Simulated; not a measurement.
# From PBE to G0W0: MgF2 (Sellaite), part 2 of 2

Wanted: the gap of MgF2 (Sellaite) with a many-body correction, and the time that it takes.

PBE, then G0W0 on it, plane waves, PAW. Known limits of the many-body steps: finite bands, screening cutoff and k mesh; no spin-orbit coupling in G0W0.

So far. Step 2 (The PBE band structure): Over mesh and path the gap is 7.135 eV, direct, at k = Γ.

In doubt: masses and optical values from hybrid runs of this build are listed as unsure (in some of the runs), which bears on the screening that GW takes from such a start.

### Step 3. G0W0 on the 4×4×6 mesh

G0W0 replaces the xc potential by a self-energy built once from the orbitals of the start. Levels are corrected in the window of bands that the input names, at points of the mesh.

This step: G0W0 on PBE, plane waves, PAW.

input.yaml reads:

```yaml
crystal:
  lattice:
    - [4.625, 0.0, 0.0]
    - [0.0, 4.625, 0.0]
    - [0.0, 0.0, 3.052]
  atoms:
    - { symbol: Mg, position: [0.0, 0.0, 0.0] }
    - { symbol: Mg, position: [0.5, 0.5, 0.5] }
    - { symbol: F, position: [0.303, 0.303, 0.0] }
    - { symbol: F, position: [0.197, 0.803, 0.5] }
    - { symbol: F, position: [0.697, 0.697, 0.0] }
    - { symbol: F, position: [0.803, 0.197, 0.5] }
kpoints:
  mp_grid: { grid: [4, 4, 6] }
hamiltonian:
  xc: pbe
  pseudopotentials: { kind: paw, source: dft }
scf:
  occupations: { method: fixed }
gw:
  n_empty_bands: 1098
  ecut_chi: 380
  qp_bands: [v2, c2]
  qp_kpoints: band_edges
  screening: { model: contour_deformation }
```

Launch:

```sh
$ dft run input.yaml --threads 4 --pin off --max-ram 138240MiB --backend cuda --events-out ev --progress --plain --runs-dir out --devices 1 --max-vram 26GiB
```

Numbers of over 12 decimals in the logs are rounded to 6 here.

The log of the run:

```text
GPUs: using 1 of 1 available (devices: 1).
[...]
GPU FFT provider: cuFFT
GPU libraries: cuBLAS 13.8.2, cuFFT 12.4.0, cuSOLVER 12.3.4
Crystal: 6 atoms, lattice volume = 65.284 Å³
Basis set: ecut = 1050 eV, 5049 PW (Γ)
Bands: 30, of which v1, the nominal top of the filled ones, is band 24 counted from 1 (23 counted from 0)
Symmetry: 16 space group operations
[...]
k-points: 24 of 96
[...]
GPU buffer pool allocated for 90000 grid points (all kernels)
[...]
SCF iter   1: F=—  HF=-7094.295057 eV  |F-HF|=—  |Δ(HF+E_count)|=         —  Δρ=1.23e-1  dr2=6.06e0  ethr=3.10e-3  ⟨swp⟩=4.8  Hψ=2942  notcnv=0  defer=87
[...]
SCF iter   8: F=-7091.157546 eV  HF=-7091.157546 eV  |F-HF|=2.52e-8  |Δ(HF+E_count)|=   5.63e-7  Δρ=4.85e-6  dr2=1.39e-8  ethr=2.08e-10  ⟨swp⟩=9.1  Hψ=3065  notcnv=0
SCF 1 converged in 8 iterations: F = -7091.157546 eV  dr2 = 1.39e-8
[...]
NSCF: frozen V_eff on 24 k-points, pencils in batches of 32, up to order 120
the band table was solved once the SCF had ended and its energy, with any forces and stress, was formed, with the checks that follow a solve (2973 applications of the Hamiltonian). They found nothing against the state; the energy, forces and stress were not computed again (output.eigenvalues in the input reference)
[...]
NSCF: frozen V_eff on 24 k-points
G₀W₀ screening: q 1/24
[... further progress lines ...]
SCF converged after 8 iterations
Free energy (F): -7091.157546 eV
[...]
Internal energy: -7091.157546 eV  (E = F + TS)
E sigma→0 (E₀):  -7091.157546 eV
Fermi energy:    2.379683 eV
[...]
--- Band table (eV; the first three rows and the last of 24) ---
  k-point 0: bands = [... 20 lower, 1.6598, 2.0623, 2.0623, 2.3797, 9.5025, 14.6581, 14.6581, 16.1510, ... 2 higher]
  k-point 1: bands = [... 20 lower, 1.1755, 1.9708, 1.9708, 2.2454, 10.2997, 15.2626, 15.2626, 16.4486, ... 2 higher]
  k-point 2: bands = [... 20 lower, 0.7934, 1.7283, 1.7283, 1.8448, 12.1279, 16.0230, 16.5743, 16.5743, ... 2 higher]
  k-point 23: bands = [... 20 lower, 1.7730, 1.7730, 1.9031, 1.9031, 15.7204, 15.7204, 15.7279, 15.7279, ... 2 higher]
--- G₀W₀: contour deformation, 6 samples at zero and on the imaginary axis and 3 off it, 96 q-points, 1098 empty bands' worth ---
  eigenvalues of the whole cell's RPA ε∞ on this k-mesh (on a slab, of 1 + 4πα/V) = 1.9271, 1.9271, 1.9584; static W/v taken at q = 0 is 0.516087
  bands read: the sum over 1122 bands ends inside a degenerate multiplet in 1 slot, whose members it reads at an even weight; the widest, k=1: bands 1122 to 1123 (counted from 1) at 1/2 each
  gw.qp_kpoints: band_edges: 13 of 24 stored k-points solved, in 1 pass; an edge of the gap read off the rows below is read off those points alone
    valence top: of the k-points left out ik 18 came nearest to being solved in a further pass, in band 23 (counted from 1, as in the quasiparticle table): it holds the edge there only if its correction is more favourable than any solved in that band by at least 0.494 eV; those differ by 0.111 eV
    conduction bottom: of the k-points left out ik 2 came nearest to being solved in a further pass, in band 25 (counted from 1, as in the quasiparticle table): it holds the edge there only if its correction is more favourable than any solved in that band by at least 2.625 eV; those differ by 0.538 eV
  `?` marks the rows in doubt; gw_qp.tsv's column doubts and the gw_qp event give each row's grounds
    ik  band        ε_KS         Σx   Σc(E_QP)       V_xc       Z   E_QP_lin       E_QP  E_QP is
     0    23      2.0623   -32.2746     4.6928   -24.3648  0.8132    -1.2417    -1.1548  root
     0    24      2.3797   -32.4723     4.8227   -24.4188  0.8112    -0.9411    -0.8511  root
     0    25      9.5025    -7.3975    -3.2009   -11.9964  0.8926    10.9075    10.9004  root
     0    26     14.6581    -5.7070    -3.5784   -10.8615  0.8882    16.2460    16.2340  root
     1    23      1.9708   -32.1368     4.7142   -24.1878  0.8128    -1.3533    -1.2640  root
     1    24      2.2454   -32.2432     4.8297   -24.1622  0.8112    -1.0984    -1.0059  root
     1    25     10.2997    -8.2387    -3.1901   -12.8821  0.8877    11.7609    11.7529  root
     1    26     15.2626    -6.1674    -3.6327   -11.4303  0.8839    16.9062    16.8928  root
     3    23      1.5302   -31.3332     4.8690   -23.1360  0.8100    -1.9025    -1.7980  root ?
     3    24      1.5302   -31.3332     4.8690   -23.1360  0.8100    -1.9025    -1.7980  root ?
     3    25     14.2451    -8.8302    -3.5615   -14.1331  0.8740    16.0016    15.9864  root
     3    26     14.2451    -8.8302    -3.5615   -14.1331  0.8740    16.0016    15.9864  root
     4    23      2.0196   -32.1743     4.7181   -24.2254  0.8128    -1.3002    -1.2112  root
     4    24      2.2341   -32.2179     4.8184   -24.1531  0.8113    -1.1042    -1.0122  root
     4    25     10.2450    -8.1900    -3.1832   -12.8199  0.8880    11.6996    11.6917  root
     4    26     13.6738    -7.6309    -3.4935   -12.7697  0.8817    15.3318    15.3190  root
     5    23      1.9322   -32.0291     4.7425   -24.0379  0.8124    -1.4080    -1.3165  root
     5    24      2.1634   -32.1520     4.8250   -24.0702  0.8112    -1.1867    -1.0935  root
     5    25     10.9337    -8.6083    -3.2188   -13.3323  0.8847    12.4477    12.4389  root
     5    26     14.2192    -8.0097    -3.5443   -13.2500  0.8782    15.9293    15.9151  root
     6    23      1.7410   -31.8287     4.7371   -23.8211  0.8124    -1.6234    -1.5294  root
     6    24      1.8963   -31.7347     4.8360   -23.6043  0.8110    -1.4962    -1.3981  root
     6    25     12.5715    -8.9007    -3.3753   -13.9125  0.8791    14.2199    14.2081  root
     6    26     15.4364    -8.1070    -3.6588   -13.5153  0.8735    17.2027    17.1860  root
     8    23      2.0035   -31.9585     4.7890   -23.9106  0.8116    -1.3490    -1.2555  root
     8    24      2.0035   -31.9585     4.7890   -23.9106  0.8116    -1.3490    -1.2555  root
     8    25     11.9088    -8.6850    -3.3016   -13.5656  0.8820    13.4983    13.4878  root
     8    26     11.9088    -8.6850    -3.3016   -13.5656  0.8820    13.4983    13.4878  root
     9    23      1.9609   -31.9042     4.8116   -23.8222  0.8113    -1.4047    -1.3095  root
     9    24      1.9609   -31.9042     4.8116   -23.8222  0.8113    -1.4047    -1.3095  root
     9    25     12.4676    -8.8623    -3.3566   -13.8468  0.8797    14.1071    14.0955  root
     9    26     12.4676    -8.8623    -3.3566   -13.8468  0.8797    14.1071    14.0955  root
    12    23      1.8944   -31.9720     4.7561   -23.9578  0.8122    -1.4565    -1.3638  root
    12    24      2.1073   -32.0494     4.8026   -23.9911  0.8115    -1.2415    -1.1484  root
    12    25     10.8902    -8.6050    -3.2110   -13.3171  0.8849    12.4001    12.3912  root
    12    26     14.0536    -7.6710    -3.6387   -13.0573  0.8815    15.8160    15.8012  root
    13    23      1.8526   -31.9253     4.7687   -23.8905  0.8119    -1.5074    -1.4135  root
    13    24      2.0926   -32.0946     4.8120   -24.0236  0.8113    -1.2598    -1.1664  root
    13    25     11.4969    -8.7845    -3.2643   -13.6025  0.8827    13.0605    13.0506  root
    13    26     14.5799    -7.7911    -3.4715   -12.8847  0.8772    16.2154    16.2020  root
    14    23      1.7382   -31.7385     4.7505   -23.7116  0.8121    -1.6333    -1.5382  root
    14    24      1.9347   -31.8791     4.8244   -23.7718  0.8111    -1.4446    -1.3481  root
    14    25     12.9659    -8.7002    -3.4247   -13.7829  0.8790    14.6364    14.6239  root
    14    26     15.6240    -7.4363    -3.5597   -12.6239  0.8752    17.2664    17.2520  root
    17    23      1.8904   -31.8609     4.8034   -23.7822  0.8113    -1.4805    -1.3848  root
    17    24      1.8904   -31.8609     4.8034   -23.7822  0.8113    -1.4805    -1.3848  root
    17    25     12.9129    -8.8431    -3.4096   -13.9158  0.8786    14.5885    14.5760  root
    17    26     12.9129    -8.8431    -3.4096   -13.9158  0.8786    14.5885    14.5760  root
    23    23      1.9031   -31.9665     4.7596   -23.9407  0.8121    -1.4565    -1.3632  root
    23    24      1.9031   -31.9665     4.7596   -23.9407  0.8121    -1.4565    -1.3632  root
    23    25     15.7204    -7.1399    -3.8855   -12.9612  0.8849    17.6751    17.6562  root
    23    26     15.7204    -7.1399    -3.8855   -12.9612  0.8849    17.6751    17.6562  root
```

Run time: 2.8 min. Hardware: 1 × NVIDIA H100 80GB HBM3 (shared by 3 runs) with 4 threads of AMD EPYC 7R13 (Zen 3), shared host; peak memory 8.8 GiB; 5.4 min of CPU time.

This step gave:

| Property | Result |
| --- | --- |
| bands summed | 1122 |
| RPA ε∞ on this mesh (eigenvalues) | 1.927, 1.927, 1.958 |
| plane waves in the screening matrix | 1089 |
| q-points in the mesh | 96 |
| G0W0 gap over the corrected points | 11.75 eV |
| k of the valence top | 0, 0, 0 |
| k of the conduction bottom | 0, 0, 0 |
| starting gap on the mesh | 7.123 eV |
| Z at the valence top | 0.8112 |
| Z at the conduction bottom | 0.8926 |
| least direct G0W0 gap over the corrected points | 11.75 eV |

Over 13 of 24 irreducible mesh points the G0W0 gap is 11.752 eV, direct, at k = Γ. The PBE gap of this run on the mesh is 7.123 eV. The two states that bound the G0W0 gap lie that far apart at the start, so the correction of the gap is 11.752 − 7.123 = +4.629 eV. The start of this run differs from the step before in mesh (6×6×8 and 4×4×6), files (soft_1 PAW and hard PAW) and plane-wave cutoff (420 eV and 1050 eV). The program marks 2 of the 52 corrected levels as in doubt (energies apart), neither edge state among them.

Labels follow the order of the start: v1 is the top filled band, c1 the lowest empty one; levels that stay degenerate share a row, the window can cut a multiplet, doubted levels are not marked in this list, bands outside the window were not corrected, and the list may be a part of the corrected levels. Levels before and after the correction, in eV, zero at the valence-band top of each column:

|  | conduction bottom | valence top |
| --- | --- | --- |
| Kohn-Sham | 7.12 | 0.00 |
| G0W0 | 11.75 | 0.00 |

|  | level | occupation | energy (eV) |
| --- | --- | --- | --- |
| Kohn-Sham | Γ v2 | 2 | -0.317 |
| Kohn-Sham | Γ v1 | 2 | 0.000 |
| Kohn-Sham | Γ c1 | 0 | 7.123 |
| Kohn-Sham | Γ c2 | 0 | 12.278 |
| G0W0 | Γ v2 | 2 | -0.304 |
| G0W0 | Γ v1 | 2 | 0.000 |
| G0W0 | Γ c1 | 0 | 11.752 |
| G0W0 | Γ c2 | 0 | 17.085 |

The parts of the quasiparticle energy for the two states that bound the G0W0 gap, in eV on the run's own scale (QP = start + Σx + Σc − Vxc, with Σc at the quasiparticle energy):

| edge | k | band | start | Σx | Σc | Vxc | Z | QP |
| --- | --- | --- | --- | --- | --- | --- | --- | --- |
| valence top | Γ | 24 | 2.380 | −32.472 | 4.823 | −24.419 | 0.811 | −0.851 |
| conduction bottom | Γ | 25 | 9.502 | −7.397 | −3.201 | −11.996 | 0.893 | 10.900 |

### Step 4. Side by side

Each gap is the least one over the points named; times are wall times on shared hosts, not benchmarks. A G0W0 time includes the run's own self-consistent start. Rows marked * are further runs, not shown as steps, whose inputs differ from the G0W0 step on the same start in the columns given; solver thresholds can differ too.

| level | mesh | files, cutoff | bands summed, screening | points | gap (eV) | valence top | conduction bottom | least direct gap (eV) | time |
| --- | --- | --- | --- | --- | --- | --- | --- | --- | --- |
| PBE | 6×6×8 | soft_1 PAW, 420 eV | - | mesh and path | 7.135 | Γ | Γ | 7.135 | 11 s |
| G0W0@PBE* | 4×4×6 | hard PAW, 1050 eV | 195, 110 eV | 13 of 24 irreducible mesh points | 11.205 | Γ | Γ | 11.205 | 21 s |
| G0W0@PBE* | 4×4×6 | hard PAW, 1050 eV | 412, 190 eV | 13 of 24 irreducible mesh points | 11.439 | Γ | Γ | 11.439 | 35 s |
| G0W0@PBE* | 4×4×6 | hard PAW, 1050 eV | 681, 270 eV | 13 of 24 irreducible mesh points | 11.614 | Γ | Γ | 11.614 | 63 s |
| G0W0@PBE | 4×4×6 | hard PAW, 1050 eV | 1122, 380 eV | 13 of 24 irreducible mesh points | 11.752 | Γ | Γ | 11.752 | 2.8 min |
| G0W0@PBE* | 6×6×8 | hard PAW, 1050 eV | 195, 110 eV | 28 of 50 irreducible mesh points | 11.200 | Γ | Γ | 11.200 | 1.7 min |

### Step 5. Results

| Item | Value |
| --- | --- |
| PBE gap over mesh and path | 7.135 eV, direct, at k = Γ |
| G0W0@PBE gap over 13 of 24 irreducible mesh points | 11.752 eV, direct, at k = Γ |
| GW settings | 4×4×6 mesh, 1098 empty bands, screening to 380 eV, hard PAW files |
| known limits | finite bands, screening cutoff and k mesh; no spin-orbit coupling in G0W0 |

What this shows: Over 13 of 24 irreducible mesh points the G0W0 gap is 11.752 eV, direct, at k = Γ. The PBE gap of this run on the mesh is 7.123 eV. The two states that bound the G0W0 gap lie that far apart at the start, so the correction of the gap is 11.752 − 7.123 = +4.629 eV. The valence state moves by −0.851 − 2.380 = −3.231 eV and the conduction state by 10.900 − 9.502 = +1.398 eV, on the run's own scale; with 195 bands the edge states move by −2.621 and +1.462 eV, so the split between the edges depends on the bands and cutoff. Both edges that PBE shows over mesh and path lie at k points where levels were corrected. Levels at other points were not corrected, so a lower G0W0 gap elsewhere in the zone is not ruled out. From 195 bands and 110 eV to 1122 bands and 380 eV the gap moves by 11.752 − 11.205 = +0.547 eV (rung by rung 11.205, 11.439, 11.614, 11.752 eV); bands and screening cutoff rise together, so their parts are not told apart. A line in one over the bands through the two highest rungs gives 11.752 + (11.752 − 11.614) × 681 / (1122 − 681) = 11.965 eV, and through the pair below 11.614 + (11.614 − 11.439) × 412 / (681 − 412) = 11.882 eV. The two differ by 0.083 eV, not under the 0.030 eV asked, so the law does not hold well over these rungs and the limit is not known. With the 6×6×8 mesh in place of the 4×4×6 mesh and all else as in the G0W0@PBE row with 195 bands, the gap differs by 11.200 − 11.205 = −0.005 eV, and that of the start by 7.123 − 7.123 = +0.000 eV. G0W0 on other starts in this series, not shown as steps and not all at these settings: 12.444 eV on HSE06 (4×4×6, hard PAW, 412 bands, 190 eV) and 12.651 eV on PBE0 (4×4×6, hard PAW, 412 bands, 190 eV). For the G0W0 step: the program marks 2 of the 52 corrected levels as in doubt (energies apart), neither edge state among them. The G0W0 runs are scalar-relativistic. G0W0 is shown with one set of atomic data (hard PAW), so the error from the files is not known here.

[Paths, hosts, dates, memory and timing lines, banners, echoed tables and standing remarks are left out of the program output.]

[Logs are printed without paths, hosts, clocks, repeated set-up lines and the standing remarks that a program may print on its own settings, such as how far it seeks lower states.]

[Runs of the session that timed out or met a known fault of the program may be left out.]

[Cells called generated may have been cut or substituted from an entry of the Crystallography Open Database or the Materials Project.]

[Hosts, paths, dates, database ids (printed as entryN), source tags and the programs' standing remarks are cut or masked in the printed files.]

[Where an RPA ε∞ is given, it is that of the G0W0 mesh and is not shown converged in it. Names of k-points follow the symmetry that the program found, which can be lower than the space group named. Band edges on a path are those of the sampled points; other points can move an edge, and change direct to indirect where valleys lie close.]

[Hybrid gaps are those of their k-mesh and are not shown converged in it.]
